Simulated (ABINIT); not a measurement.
# KI (Pm-3m): G0W0 in ABINIT against the screening cutoff in the self-energy, part 2 of 2

Wanted: the cheapest screening cutoff in the self-energy that holds the gap of KI (Pm-3m).

ABINIT 10.8.3; LDA and many-body steps on it, plane waves. Known limits of the many-body steps: not at the basis limit; no spin-orbit coupling; coarse k mesh.

So far. Step 2 (Screening, 2×2×2 mesh, 136 bands, screening to 176.9 eV): Local fields lower ε∞ by 16 %. On a Γ-centred mesh this coarse the value itself is usually too large, while a short band sum pulls it down. Step 5 (2.3 Ha): The gap on the mesh goes from 2.98 eV to 4.82 eV, a correction of +1.83 eV.

**6. 3.2 Ha**

Level of this step: G0W0 on LDA, plane waves, norm-conserving pseudopotentials (ABINIT).

run.abi

```
acell 3*1.0 Angstrom
rprim 
  4.291196660000 0.000000000000 0.000000000000
  0.000000000000 4.291196660000 0.000000000000
  0.000000000000 0.000000000000 4.291196660000
ntypat 2
znucl 19 53
natom 2
typat 1 2
xred 
  0.000000000000 0.000000000000 0.000000000000
  0.500000000000 0.500000000000 0.500000000000
pp_dirpath "pseudos"
pseudos "K.upf, I.upf"
ecut 32
ngkpt 2 2 2
nshiftk 1
shiftk 0 0 0
kptopt 1
chksymbreak 0
istwfk *1
occopt 1
irdwfk 1
optdriver 4
nband 136
gwcalctyp 0
ecutsigx 32
symsigma 1
nkptgw 2
kptgw 
  0.5000000000 0.5000000000 0.0000000000
  0.0000000000 0.0000000000 0.0000000000
bdgw 
  6 10
  6 11
ecuteps 3.2
irdscr 1
ppmodel 1
indata_prefix "in"
outdata_prefix "out"
tmpdata_prefix "tmp"
```

On the command line:

```sh
$ OMP_NUM_THREADS=1 mpirun -n 4 abinit run.abi > log
```

Log:

```text
.Version 10.8.3 of ABINIT. v10.8.2 released Aug 2026.

 Symmetries : space group Pm -3 m (#221); Bravais cP (primitive cubic)
[... echo of the input left out ...]
== DATASET  1 ==================================================================
-   mpi_nproc: 4, omp_nthreads: 1 (-1 if OMP is not activated)

--- !DatasetInfo
iteration_state: {dtset: 1, }
dimensions: {natom: 2, nkpt: 4, mband: 136, nsppol: 1, nspinor: 1, nspden: 1, mpw: 4636, }
cutoff_energies: {ecut:  32.0, pawecutdg:  -1.0, }
[...]
Band     E0 <VxcDFT>   SigX SigC(E0)      Z dSigC/dE  Sig(E)    E-E0       E
[...]
10   5.876  -7.801  -3.166  -3.352   0.830  -0.205  -6.737   1.064   6.940
       11   5.876  -7.801  -3.166  -3.352   0.830  -0.205  -6.737   1.064   6.940

== END DATASET(S) ==============================================================
================================================================================

 -outvars: echo values of variables after computation  --------
           etotal      0.0000000000E+00
            nband         136
             nkpt           4
          spgroup         221
 [... the other variables as echoed above ...]

 Calculation completed.
```

Run time: 5.1 s. Hardware: 4 MPI ranks of Arm Neoverse V1, shared host; peak memory 0.56 GiB.

Numbers from this step:

```yaml
g0w0_gap_on_the_points_computed: 4.938 eV
starting_gap_on_the_mesh: 2.984 eV
k_of_the_valence_top: 0.5, 0.5, 0
k_of_the_conduction_bottom: 0, 0, 0
least_direct_g0w0_gap_on_the_computed_points: 5.333 eV
```

Against the run before, the gap moves by +0.121 eV.

**7. 4.9 Ha**

run.abi, as its differences from that of step 6:

```diff
@@ -35,3 +35,3 @@
   6 11
-ecuteps 3.2
+ecuteps 4.9
 irdscr 1
```

Log:

```text
.Version 10.8.3 of ABINIT. v10.8.2 released Aug 2026.

 Symmetries : space group Pm -3 m (#221); Bravais cP (primitive cubic)
[... echo of the input left out ...]
== DATASET  1 ==================================================================
-   mpi_nproc: 4, omp_nthreads: 1 (-1 if OMP is not activated)

--- !DatasetInfo
iteration_state: {dtset: 1, }
dimensions: {natom: 2, nkpt: 4, mband: 136, nsppol: 1, nspinor: 1, nspden: 1, mpw: 4636, }
cutoff_energies: {ecut:  32.0, pawecutdg:  -1.0, }
[...]
Band     E0 <VxcDFT>   SigX SigC(E0)      Z dSigC/dE  Sig(E)    E-E0       E
[...]
10   5.876  -7.801  -3.166  -3.338   0.830  -0.206  -6.725   1.076   6.951
       11   5.876  -7.801  -3.166  -3.338   0.830  -0.206  -6.725   1.076   6.951

== END DATASET(S) ==============================================================
================================================================================

 -outvars: echo values of variables after computation  --------
           etotal      0.0000000000E+00
            nband         136
             nkpt           4
          spgroup         221
 [... the other variables as echoed above ...]

 Calculation completed.
```

The job ended after 8.9 s (4 MPI ranks; peak memory 0.69 GiB; 35 s of CPU time).

This step gave:

```yaml
g0w0_gap_on_the_points_computed: 5.007 eV
starting_gap_on_the_mesh: 2.984 eV
k_of_the_valence_top: 0.5, 0.5, 0
k_of_the_conduction_bottom: 0, 0, 0
least_direct_g0w0_gap_on_the_computed_points: 5.398 eV
```

Against the run before, the gap moves by +0.069 eV.

**8. 6.5 Ha**

run.abi, as its differences from that of step 7:

```diff
@@ -35,3 +35,3 @@
   6 11
-ecuteps 4.9
+ecuteps 6.5
 irdscr 1
```

Log:

```text
.Version 10.8.3 of ABINIT. v10.8.2 released Aug 2026.

 Symmetries : space group Pm -3 m (#221); Bravais cP (primitive cubic)
[... echo of the input left out ...]
== DATASET  1 ==================================================================
-   mpi_nproc: 4, omp_nthreads: 1 (-1 if OMP is not activated)

--- !DatasetInfo
iteration_state: {dtset: 1, }
dimensions: {natom: 2, nkpt: 4, mband: 136, nsppol: 1, nspinor: 1, nspden: 1, mpw: 4636, }
cutoff_energies: {ecut:  32.0, pawecutdg:  -1.0, }
[...]
Band     E0 <VxcDFT>   SigX SigC(E0)      Z dSigC/dE  Sig(E)    E-E0       E
[...]
10   5.876  -7.801  -3.166  -3.336   0.829  -0.206  -6.724   1.077   6.953
       11   5.876  -7.801  -3.166  -3.336   0.829  -0.206  -6.724   1.077   6.953

== END DATASET(S) ==============================================================
================================================================================

 -outvars: echo values of variables after computation  --------
           etotal      0.0000000000E+00
            nband         136
             nkpt           4
          spgroup         221
 [... the other variables as echoed above ...]

 Calculation completed.
```

It took 19 s on 4 MPI ranks; peak memory 0.85 GiB.

Numbers from this step:

```yaml
g0w0_gap_on_the_points_computed: 5.019 eV
starting_gap_on_the_mesh: 2.984 eV
k_of_the_valence_top: 0.5, 0.5, 0
k_of_the_conduction_bottom: 0, 0, 0
least_direct_g0w0_gap_on_the_computed_points: 5.41 eV
```

Against the run before, the gap moves by +0.012 eV.

**9. Side by side**

Times are wall times on 4 MPI ranks of Arm Neoverse V1, shared host, good to a factor of about two. A run's time includes the screening step that it read.

| run | mesh | bands | screening cutoff (eV) | DFT gap (eV) | gap on the mesh (eV) | direct (eV) | ε∞ used | time |
| --- | --- | --- | --- | --- | --- | --- | --- | --- |
| 0.7 Ha | 2×2×2 | 136 | 19 | 2.984 | 4.721 | 5.145 | 4.81 | 11 s |
| 1.3 Ha | 2×2×2 | 136 | 35.4 | 2.984 | 4.664 | 5.086 | 4.81 | 11 s |
| 2.3 Ha | 2×2×2 | 136 | 62.6 | 2.984 | 4.817 | 5.219 | 4.81 | 11 s |
| 3.2 Ha | 2×2×2 | 136 | 87.1 | 2.984 | 4.938 | 5.333 | 4.81 | 13 s |
| 4.9 Ha | 2×2×2 | 136 | 133.3 | 2.984 | 5.007 | 5.398 | 4.81 | 17 s |
| 6.5 Ha | 2×2×2 | 136 | 176.9 | 2.984 | 5.019 | 5.410 | 4.81 | 27 s |

**10. Summary of results**

| Item | Value |
| --- | --- |
| 0.7 Ha | 4.721 eV |
| 1.3 Ha | 4.664 eV |
| 2.3 Ha | 4.817 eV |
| 3.2 Ha | 4.938 eV |
| 4.9 Ha | 5.007 eV |
| 6.5 Ha | 5.019 eV |
| known limits | not at the basis limit; no spin-orbit coupling; coarse k mesh |

In words: The setting moved: screening cutoff in the self-energy. From 0.7 Ha to 6.5 Ha the gap moves by +0.30 eV, for 2.5 times the time, not steadily: it passes through 4.66 eV. The last step still moves it by +0.012 eV. Bands and screening cutoff are coupled, so a series along one setting does not show full convergence. Bands and cutoff are finite, so the gap is not at the basis limit. The miss can reach some tenths of an eV and take either sign; the mesh is an error of its own. In the G0W0 runs levels were corrected at 2 k points alone, so a gap called «on the mesh» is the least over those, and an edge elsewhere would be missed. The 2×2×2 mesh is coarse for this cell, which bears on the long-range parts of exchange and screening. The many-body steps are scalar-relativistic: spin-orbit coupling is not in them.

[Paths, hosts, dates, memory and timing lines, banners, echoed tables and standing remarks are left out of the program output.]

[Logs are printed without paths, hosts, clocks, repeated set-up lines and the standing remarks that a program may print on its own settings, such as how far it seeks lower states.]

[Runs of the session that timed out or met a known fault of the program may be left out.]

[Hosts, paths, dates, database ids (printed as entryN), source tags and the programs' standing remarks are cut or masked in the printed files.]

[G0W0 gaps are taken among the corrected bands and points alone; a level outside them can change the order at an edge.]

[Where the unnamed code stands beside ABINIT at settings called matched, ABINIT's density can come from a denser mesh and the files from another edition; pairs whose starting gaps differed by over 0.03 eV were left out, so agreement reads better than it is.]
